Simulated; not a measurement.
**Cost against accuracy in the optics of RbCl**

How far do the settings move the optical read-outs of RbCl? The cell comes from an older database entry, whose edges can differ from later determinations, mostly by under a per cent.

Main program and level: unnamed code; DFT, PBE, plane-wave PAW, default files, scalar-relativistic, independent-particle optical response without local fields.

The database entry behind the starting cell differs from later determinations by our own check (about 0.5 % short), so it need not match the best structure at ambient conditions.

### 1. The starting structure

It takes space group Fm-3m (No. 225, cubic). Conventional cell: a = 6.548 Å, b = 6.548 Å, c = 6.548 Å, α = 90.00°, β = 90.00°, γ = 90.00°. Nearest to Rb lie 6 Cl at 3.27 Å. Cl has 6 Rb at 3.27 Å nearest. Farther neighbours and most contacts between anions are not listed.

### 2. Spectrum

The spectrum is a sum over vertical transitions between filled and empty bands at the fixed density, so many empty bands are needed.

input.yaml reads:

```yaml
crystal:
  lattice:
    - [0.0, 3.274, 3.274]
    - [3.274, 0.0, 3.274]
    - [3.274, 3.274, 0.0]
  atoms:
    - { symbol: Rb, position: [0.0, 0.0, 0.0] }
    - { symbol: Cl, position: [0.5, 0.5, 0.5] }
kpoints:
  mp_grid: { grid: [6, 6, 6] }
scf:
  occupations: { method: fixed }
hamiltonian:
  xc: pbe
  pseudopotentials: { kind: paw }
output:
  optics:
    e_range: [0, 22]
    de: 0.05
    sigma: 0.15
    nscf_kmesh: { grid: [10, 10, 10] }
    bands: { spectra_wanted_up_to: 22 }
```

Launch:

```
$ dft run input.yaml --threads 4 --pin off --max-ram 8192MiB --backend cpu --events-out ev --progress --plain --runs-dir out
```

Numbers of over 12 decimals in the logs are rounded to 6 here.

The program printed:

```text
[...]
Crystal: 2 atoms, lattice volume = 70.189 Å³
Basis set: ecut = 420 eV, 1363 PW (Γ)
Bands: 12, of which v1, the nominal top of the filled ones, is band 8 counted from 1 (7 counted from 0)
[...]
Space group: Fm-3m (ITA 225), of the structure as read, at distance tolerance 4.1e-5 Å
k-points: 16 of 216
[...]
preconditioner: auto → none  [insulator: Δε(μ)=5.044 eV  Ē_g=13.826 eV  n_scr=14 (ndim 8)  ℏωp=16.6 eV  f_vac=0.096  ε∞_Penn≈2.4]
[...]
SCF 1 converged in 7 iterations: F = -4350.748435 eV  dr2 = 1.04e-12
[...]
SCF converged after 7 iterations
Free energy (F): -4350.748435 eV
[...]
Fermi energy:    1.103110 eV
[...]
(head of the table of spectra)
# eps_inf(xx yy zz) = 2.604351 2.604351 2.604351
# eps_inf_bands = all
# eps_inf_summed_bands(xx yy zz) = 2.597810 2.597810 2.597810
# eps_inf_completed(xx yy zz) = 2.604351 2.604351 2.604351
# k_sum = mesh_cells
# eps2_relative_error = 0.0025
# eps_inf_relative_error = 0.0039
# f_sum_n_eff(xx yy zz) = 13.890296 13.890296 13.890296 of n_electrons = 16.000000
# f_sum_n_eff_momentum_only(xx yy zz) = 16.628374 16.628374 16.628374
# n_bands = 42
# n_bands_set_by = photon_energy
# valid_up_to_ev = 31.689993
# evaluated_top_ev = 59.850000
# all_electron_strengths = true
# band_completion = completed
# lanczos_steps = 5
# wanted_up_to_ev = 22.000000
# change_inside_cells = 0.0001 (estimated)
```

Wall time 4.6 s (4 threads of AMD EPYC 9B14 (Zen 4), shared host); peak memory 0.71 GiB.

Read-outs, printed or worked out from the files:

* electronic dielectric constant ε∞, mean over x, y and z (by symmetry where fewer were run): 2.604
* absorption onset, first axis (α over 10⁴ cm⁻¹, or the direct gap if that lies higher): 5.050 eV
* main peak of Im epsilon, first axis: 9.936 eV
* least direct gap on the mesh: 5.050 eV
* bands summed: 42
* spectra valid up to: 31.69 eV
* program's estimate of the k-sum error in Im epsilon: 0.25 %
* electrons in the f-sum: 13.89

The Im ε, any direction has structure finer than the step of the table below, so its rows give means over 1 eV, whole bins alone (the curve runs from 0 to 22 eV). Peaks (eV: height): 8.0: 3.63, 9.9: 4.25, 15.4: 3.53, 17.8: 2.98, 19.9: 2.02.

Im ε, any direction against photon energy; means over each step:

photon energy (eV), Im ε, any direction and a bar:
```
        4       0.00 
        5       0.14 #
        6       0.71 ######
        7       1.94 ################
        8       2.90 #######################
        9       1.35 ###########
       10       3.73 ##############################
       11       2.19 ##################
       12       0.79 ######
       13       0.94 ########
       14       0.94 ########
       15       2.48 ####################
       16       2.20 ##################
       17       1.31 ###########
       18       2.47 ####################
       19       1.43 ###########
       20       1.45 ############
       21       0.69 ######
```

### 3. Sum at the mesh points, 9×9×9

Without k·p interpolation the sum runs over the mesh points alone, as most programs do it; it is cheaper and noisier.

input.yaml: that of step 2 with these lines changed.

```diff
@@ -20,3 +20,4 @@
     sigma: 0.15
-    nscf_kmesh: { grid: [10, 10, 10] }
+    nscf_kmesh: { grid: [9, 9, 9] }
+    kdotp_interpolation: "off"
     bands: { spectra_wanted_up_to: 22 }
```

The program printed:

```text
[...]
Crystal: 2 atoms, lattice volume = 70.189 Å³
Basis set: ecut = 420 eV, 1363 PW (Γ)
Bands: 12, of which v1, the nominal top of the filled ones, is band 8 counted from 1 (7 counted from 0)
[...]
k-points: 16 of 216
[...]
SCF 1 converged in 7 iterations: F = -4350.748435 eV  dr2 = 1.04e-12
[...]
SCF converged after 7 iterations
Free energy (F): -4350.748435 eV
[...]
Fermi energy:    1.103110 eV
[...]
(head of the table of spectra)
# eps_inf(xx yy zz) = 2.604437 2.604437 2.604437
# eps_inf_bands = all
# eps_inf_summed_bands(xx yy zz) = 2.597932 2.597932 2.597932
# eps_inf_completed(xx yy zz) = 2.604437 2.604437 2.604437
# k_sum = mesh_points (output.optics.kdotp_interpolation: off)
# eps_inf_relative_error = 0.0034
# f_sum_n_eff(xx yy zz) = 13.892153 13.892153 13.892153 of n_electrons = 16.000000
# f_sum_n_eff_momentum_only(xx yy zz) = 16.630059 16.630059 16.630059
# n_bands = 42
# n_bands_set_by = photon_energy
# valid_up_to_ev = 31.889409
# evaluated_top_ev = 59.300000
# all_electron_strengths = true
# band_completion = completed
# lanczos_steps = 6
# wanted_up_to_ev = 22.000000
```

The job ended after 2.2 s (4 threads; peak memory 0.43 GiB; 7.2 s of CPU time).

This step gave:

| Property | Result |
| --- | --- |
| spectra valid up to | 31.89 eV |

The sum runs over mesh points 0.18 Å⁻¹ apart with no interpolation, so peaks are partly noise of the mesh and static values carry its error.

The Im ε has structure finer than the step of the table below, so its rows give means over 0.5 eV, whole bins alone (the curve runs from 0 to 22 eV). Peaks (eV: height): base run 7.95: 3.63, 9.95: 4.25, 15.40: 3.53, 17.80: 2.98, 19.90: 2.02; sum at the mesh points, 9×9×9 7.90: 3.88, 9.85: 4.58, 10.55: 4.00, 13.65: 1.35, 15.45: 3.60, 17.75: 3.24, 20.00: 1.94.

The runs together. Im ε against photon energy; means over each step:

| photon energy (eV) | base run | sum at the mesh points, 9×9×9 |
| --- | --- | --- |
| 4.5 | 1.7e-5 | 1.0e-4 |
| 5.0 | 0.0896 | 0.0616 |
| 5.5 | 0.431 | 0.424 |
| 6.0 | 0.645 | 0.762 |
| 6.5 | 1.29 | 1.22 |
| 7.0 | 1.94 | 1.90 |
| 7.5 | 2.61 | 2.61 |
| 8.0 | 3.30 | 3.30 |
| 8.5 | 1.82 | 1.83 |
| 9.0 | 1.01 | 1.04 |
| 9.5 | 2.57 | 2.45 |
| 10.0 | 4.05 | 4.19 |
| 10.5 | 3.35 | 3.43 |
| 11.0 | 2.21 | 2.15 |
| 11.5 | 1.06 | 0.955 |
| 12.0 | 0.704 | 0.746 |
| 12.5 | 0.899 | 0.920 |
| 13.0 | 0.898 | 0.853 |
| 13.5 | 1.06 | 1.09 |
| 14.0 | 0.851 | 0.828 |
| 14.5 | 1.12 | 1.08 |
| 15.0 | 2.58 | 2.63 |
| 15.5 | 3.40 | 3.40 |
| 16.0 | 2.08 | 2.06 |
| 16.5 | 1.24 | 1.32 |
| 17.0 | 1.14 | 1.07 |
| 17.5 | 2.23 | 2.26 |
| 18.0 | 2.64 | 2.57 |
| 18.5 | 1.89 | 1.90 |
| 19.0 | 1.30 | 1.30 |
| 19.5 | 1.40 | 1.45 |
| 20.0 | 1.69 | 1.70 |
| 20.5 | 0.779 | 0.739 |
| 21.0 | 0.610 | 0.569 |
| 21.5 | 0.816 | 0.900 |

ε∞ stays at 2.60 and the least direct gap stays at 5.05 eV, in 47 % of the base run's time.

### 4. Norm-conserving files

Norm-conserving potentials need a higher cutoff and treat the core region otherwise than PAW, so they check the potentials.

This step: DFT, PBE, plane waves, norm-conserving files, scalar-relativistic, independent-particle optical response without local fields.

input.yaml, the sections that differ from step 3:

```yaml
hamiltonian:
  xc: pbe
  pseudopotentials: { kind: nc }
output:
  optics:
    e_range: [0, 22]
    de: 0.05
    sigma: 0.15
    nscf_kmesh: { grid: [10, 10, 10] }
    bands: { spectra_wanted_up_to: 22 }
# crystal, kpoints, scf: as in step 3
```

The program printed:

```text
[...]
Crystal: 2 atoms, lattice volume = 70.189 Å³
Basis set: ecut = 789.130201 eV, 3527 PW (Γ)
Bands: 12, of which v1, the nominal top of the filled ones, is band 8 counted from 1 (7 counted from 0)
[...]
k-points: 16 of 216
[...]
SCF 1 converged in 7 iterations: F = -1184.757900 eV  dr2 = 6.25e-9
[...]
SCF converged after 7 iterations
Free energy (F): -1184.757900 eV
[...]
Fermi energy:    1.156824 eV
[...]
(head of the table of spectra)
# eps_inf(xx yy zz) = 2.613650 2.613650 2.613650
# eps_inf_bands = all
# eps_inf_summed_bands(xx yy zz) = 2.608267 2.608267 2.608267
# eps_inf_completed(xx yy zz) = 2.613650 2.613650 2.613650
# k_sum = mesh_cells
# eps2_relative_error = 0.0025
# eps_inf_relative_error = 0.0040
# f_sum_n_eff(xx yy zz) = 14.086105 14.086105 14.086105 of n_electrons = 16.000000
# f_sum_n_eff_momentum_only(xx yy zz) = 16.081843 16.081843 16.081843
# n_bands = 42
# n_bands_set_by = photon_energy
# valid_up_to_ev = 31.659569
# evaluated_top_ev = 59.850000
# band_completion = completed
# lanczos_steps = 6
# wanted_up_to_ev = 22.000000
# change_inside_cells = 0.0001 (estimated)
```

Run time: 6.3 s. Hardware: 4 threads; peak memory 0.89 GiB.

Read-outs, printed or worked out from the files:

| Property | Result |
| --- | --- |
| electronic dielectric constant ε∞, mean over x, y and z (by symmetry where fewer were run) | 2.614 |
| absorption onset, first axis (α over 10⁴ cm⁻¹, or the direct gap if that lies higher) | 5.051 eV |
| main peak of Im epsilon, first axis | 9.938 eV |
| least direct gap on the mesh | 5.051 eV |
| spectra valid up to | 31.66 eV |
| electrons in the f-sum | 14.09 |

The Im ε has structure finer than the step of the table below, so its rows give means over 0.5 eV, whole bins alone (the curve runs from 0 to 22 eV). Peaks (eV: height): base run 7.95: 3.63, 9.95: 4.25, 15.40: 3.53, 17.80: 2.98, 19.90: 2.02; norm-conserving files 7.95: 3.63, 9.95: 4.26, 15.40: 3.58, 17.80: 3.02, 19.90: 2.06.

The runs together. Table of Im ε by photon energy; means over each step:

| photon energy (eV) | base run | norm-conserving files |
| --- | --- | --- |
| 4.5 | 1.7e-5 | 1.7e-5 |
| 5.0 | 0.0896 | 0.0889 |
| 5.5 | 0.431 | 0.429 |
| 6.0 | 0.645 | 0.642 |
| 6.5 | 1.29 | 1.28 |
| 7.0 | 1.94 | 1.93 |
| 7.5 | 2.61 | 2.61 |
| 8.0 | 3.30 | 3.30 |
| 8.5 | 1.82 | 1.82 |
| 9.0 | 1.01 | 1.01 |
| 9.5 | 2.57 | 2.57 |
| 10.0 | 4.05 | 4.06 |
| 10.5 | 3.35 | 3.37 |
| 11.0 | 2.21 | 2.23 |
| 11.5 | 1.06 | 1.07 |
| 12.0 | 0.704 | 0.710 |
| 12.5 | 0.899 | 0.906 |
| 13.0 | 0.898 | 0.908 |
| 13.5 | 1.06 | 1.07 |
| 14.0 | 0.851 | 0.860 |
| 14.5 | 1.12 | 1.12 |
| 15.0 | 2.58 | 2.61 |
| 15.5 | 3.40 | 3.45 |
| 16.0 | 2.08 | 2.11 |
| 16.5 | 1.24 | 1.26 |
| 17.0 | 1.14 | 1.16 |
| 17.5 | 2.23 | 2.26 |
| 18.0 | 2.64 | 2.68 |
| 18.5 | 1.89 | 1.92 |
| 19.0 | 1.30 | 1.33 |
| 19.5 | 1.40 | 1.43 |
| 20.0 | 1.69 | 1.72 |
| 20.5 | 0.779 | 0.796 |
| 21.0 | 0.610 | 0.624 |
| 21.5 | 0.816 | 0.836 |

ε∞ goes from 2.60 to 2.61, the least direct gap stays at 5.05 eV, the onset stays at 5.05 eV and the main peak stays at 9.94 eV, at 1.4 times the base run's time.

### 5. All-electron LAPW

The same functional with all electrons and no frozen core.

This step: DFT, PBE, all-electron LAPW, scalar-relativistic, independent-particle optical response without local fields.

input.yaml: that of step 4 with these lines changed.

```diff
@@ -14,3 +14,3 @@
   xc: pbe
-  pseudopotentials: { kind: nc }
+  pseudopotentials: { kind: all_electron, lapw: {} }
 output:
```

The program printed:

```text
[...]
Crystal: 2 atoms, lattice volume = 70.189 Å³
Basis set: ecut = 151.897065 eV, 307 PW (Γ), exchange–correlation at level 2
Bands: 24, of which v1, the nominal top of the filled ones, is band 20 counted from 1 (19 counted from 0)
[...]
k-points: 16 of 216
[...]
SCF 1 converged in 9 iterations: F = -93684.548070 eV  dr2 = 3.62e-12
[...]
SCF converged after 9 iterations
Free energy (F): -93684.548070 eV
[...]
Fermi energy:    2.078437 eV
[...]
(head of the table of spectra)
# eps_inf(xx yy zz) = 2.600106 2.600106 2.600106
# eps_inf_bands = summed_not_served
# eps_inf_summed_bands(xx yy zz) = 2.600106 2.600106 2.600106
# eps_inf_relative_error = 0.0028
# f_sum_n_eff(xx yy zz) = 15.620208 15.620208 15.620208 of n_electrons = 40.000000
# n_bands = 61
# n_bands_set_by = photon_energy
# valid_up_to_ev = 35.592335
# evaluated_top_ev = 283.400000
```

Run time: 6.5 s. Hardware: 4 threads; peak memory 0.43 GiB; 23 s of CPU time.

Read-outs, printed or worked out from the files:

```
electronic dielectric constant ε∞, mean over x, y and z (by symmetry where fewer were run) : 2.600
least direct gap on the mesh                                                               : 5.050 eV
bands summed                                                                               : 61
spectra valid up to                                                                        : 35.59 eV
electrons in the f-sum                                                                     : 15.62
```

The sum runs over mesh points 0.17 Å⁻¹ apart with no interpolation, so peaks are partly noise of the mesh and static values carry its error.

The Im ε has structure finer than the step of the table below, so its rows give means over 0.5 eV, whole bins alone (the curve runs from 0 to 22 eV). Peaks (eV: height): base run 7.95: 3.63, 9.95: 4.25, 15.40: 3.53, 17.80: 2.98, 19.90: 2.02; all-electron LAPW 7.15: 2.61, 8.00: 3.73, 9.80: 4.45, 10.35: 4.11, 15.35: 3.75, 17.75: 2.89, 19.90: 1.99.

The runs together. The Im ε by photon energy; means over each step:

| photon energy (eV) | base run | all-electron LAPW |
| --- | --- | --- |
| 4.5 | 1.7e-5 | 7.6e-5 |
| 5.0 | 0.0896 | 0.0768 |
| 5.5 | 0.431 | 0.402 |
| 6.0 | 0.645 | 0.654 |
| 6.5 | 1.29 | 1.39 |
| 7.0 | 1.94 | 1.93 |
| 7.5 | 2.61 | 2.58 |
| 8.0 | 3.30 | 3.28 |
| 8.5 | 1.82 | 1.81 |
| 9.0 | 1.01 | 0.975 |
| 9.5 | 2.57 | 2.56 |
| 10.0 | 4.05 | 4.00 |
| 10.5 | 3.35 | 3.39 |
| 11.0 | 2.21 | 2.25 |
| 11.5 | 1.06 | 1.08 |
| 12.0 | 0.704 | 0.687 |
| 12.5 | 0.899 | 0.859 |
| 13.0 | 0.898 | 0.977 |
| 13.5 | 1.06 | 0.962 |
| 14.0 | 0.851 | 0.918 |
| 14.5 | 1.12 | 1.07 |
| 15.0 | 2.58 | 2.59 |
| 15.5 | 3.40 | 3.40 |
| 16.0 | 2.08 | 2.09 |
| 16.5 | 1.24 | 1.23 |
| 17.0 | 1.14 | 1.20 |
| 17.5 | 2.23 | 2.19 |
| 18.0 | 2.64 | 2.67 |
| 18.5 | 1.89 | 1.87 |
| 19.0 | 1.30 | 1.29 |
| 19.5 | 1.40 | 1.41 |
| 20.0 | 1.69 | 1.64 |
| 20.5 | 0.779 | 0.839 |
| 21.0 | 0.610 | 0.585 |
| 21.5 | 0.816 | 0.841 |

ε∞ stays at 2.60 and the least direct gap stays at 5.05 eV, at 1.4 times the base run's time. This run lacks the estimate for the higher bands; the summed bands alone gave 2.60 in the other. Part of this change is the error of a sum at mesh points without interpolation, not the method.

### 6. Runs side by side

Times are for 4 threads of AMD EPYC 9B14 (Zen 4), shared host. Results by setting:

| no. | run | electronic dielectric constant ε∞, mean over x, y and z (by symmetry where fewer were run) | least direct gap on the mesh (eV) | time | memory (GiB) |
| --- | --- | --- | --- | --- | --- |
| 1 | spectrum | 2.604 | 5.050 | 4.6 s | 0.71 |
| 2 | sum at the mesh points, 9×9×9 (k not converged) | 2.604 | 5.050 | 2.2 s | 0.43 |
| 3 | norm-conserving files | 2.614 | 5.051 | 6.3 s | 0.89 |
| 4 | all-electron LAPW (k not converged) | 2.600 | 5.050 | 6.5 s | 0.43 |

### 7. Summary of results

| Quantity | Value |
| --- | --- |
| electronic dielectric constant ε∞, mean over x, y and z (by symmetry where fewer were run) (independent particles) | 2.60 |
| absorption onset, first axis (α over 10⁴ cm⁻¹, or the direct gap if that lies higher) | 5.05 eV |
| main peak of Im epsilon, first axis | 9.94 eV |

What this shows: ε∞ changes by under 1 % in “norm-conserving files”, “all-electron LAPW” and “sum at the mesh points, 9×9×9”. Absorption passes 10⁴ cm⁻¹ from the direct gap on, 5.05 eV, in the ultraviolet, so the visible is passed. Excitons and phonon-assisted transitions are missing, and so are local fields; PBE gaps are as a rule too small, which pulls the onset down and ε∞ up. In the base run ε includes the program's bounded estimate of what the bands above those summed add.

[Logs are printed without paths, hosts, clocks, repeated set-up lines and the standing remarks that a program may print on its own settings, such as how far it seeks lower states.]

[Hosts, paths, dates, database ids (printed as entryN), source tags and the programs' standing remarks are cut or masked in the printed files.]
